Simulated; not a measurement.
Entries from a set of simulations; values are calculated unless marked as measured.

### TiPd3: spectral function in the small cell's zone

Symmetry: Pm-3m, No. 221, cubic system. Conventional cell: a = 3.820 Å, b = 3.820 Å, c = 3.820 Å, α = 90.00°, β = 90.00°, γ = 90.00°. Nearest to Pd lie 8 Pd at 2.70 Å and 4 Ti at 2.70 Å. Ti has 12 Pd at 2.70 Å nearest. Farther neighbours are not listed.

```
method                                                                                                  : DFT, LDA, plane-wave PAW, default files, scalar-relativistic
program                                                                                                 : unnamed code
settings                                                                                                : cutoff 420 eV, 10×10×10 k-mesh, Fermi-Dirac occupations, smearing width 0.05 eV, photon energies (21.2, 40.8, 1486.7, 5950) eV, gaussian fwhm 0.15 eV, lorentzian fwhm at zero 0.1 eV, lorentzian slope 0.05 eV per eV, sample temperature 20 K, light unpolarised, analyser angle 45 deg from the beam (unpolarised) or the polarisation (linear), emission gaussian fwhm 0.3 eV, DOS k mesh 12×12×12, DOS method tetrahedron, spectral half width 0.15 eV, supercell matrix ([-1, 1, 1], [1, -1, 1], [1, 1, -1]), primitive lattice ([0.0, 1.91, 1.91], [1.91, 0.0, 1.91], [1.91, 1.91, 0.0]) Å, paw
cost                                                                                                    : 1 run, 3.3 s in all on 4 threads of Intel Xeon Gold 6455B (Sapphire Rapids), shared host (the runs of this entry)
notes                                                                                                   : Spin–orbit coupling is left out, which matters for the heavy atoms here.
least gap of the main run, on its meshes and path                                                       : under 0.05 eV or none
weight of the stored levels near the edges (6 eV each way at most) held by levels of under half a state : 43 %, in 10.2 levels a point
strongest listed peak within 13 eV of the zero, at 1486.7 eV                                            : 3.4 eV binding, mostly Pd 4d
strongest listed peak within 13 eV of the zero, at 21.2 eV                                              : 3.4 eV binding, mostly Pd 4d
Pd 4d centre of the filled part                                                                         : -3.86 eV (9.3 states an atom)
```

In TiPd3, 31 % of the unfolded weight of the stored levels near the edges (6 eV each way at most) lies in levels of weight 0.8 or more, which follow one band of the small cell, and 43 % in levels under 0.5; close or degenerate levels can share a band's weight without a visible splitting, and the cell has no clear gap on its mesh. At 21.2 eV the valence spectrum has its highest listed peaks within 9.35 eV at 1.2 eV (Pd 4d), 2.6 eV (Pd 4d), 3.4 eV (Pd 4d), 4.4 eV (Pd 4d) and 5.5 eV (Pd 4d).

[Logs are printed without paths, hosts, clocks, repeated set-up lines and the standing remarks that a program may print on its own settings, such as how far it seeks lower states.]

[Hosts, paths, dates, database ids (printed as entryN), source tags and the programs' standing remarks are cut or masked in the printed files.]

[Maps of the electrostatic potential energy from the program leave out the sawtooth potential of an applied field or a dipole correction, so their vacuum need not be flat; work functions include it.]
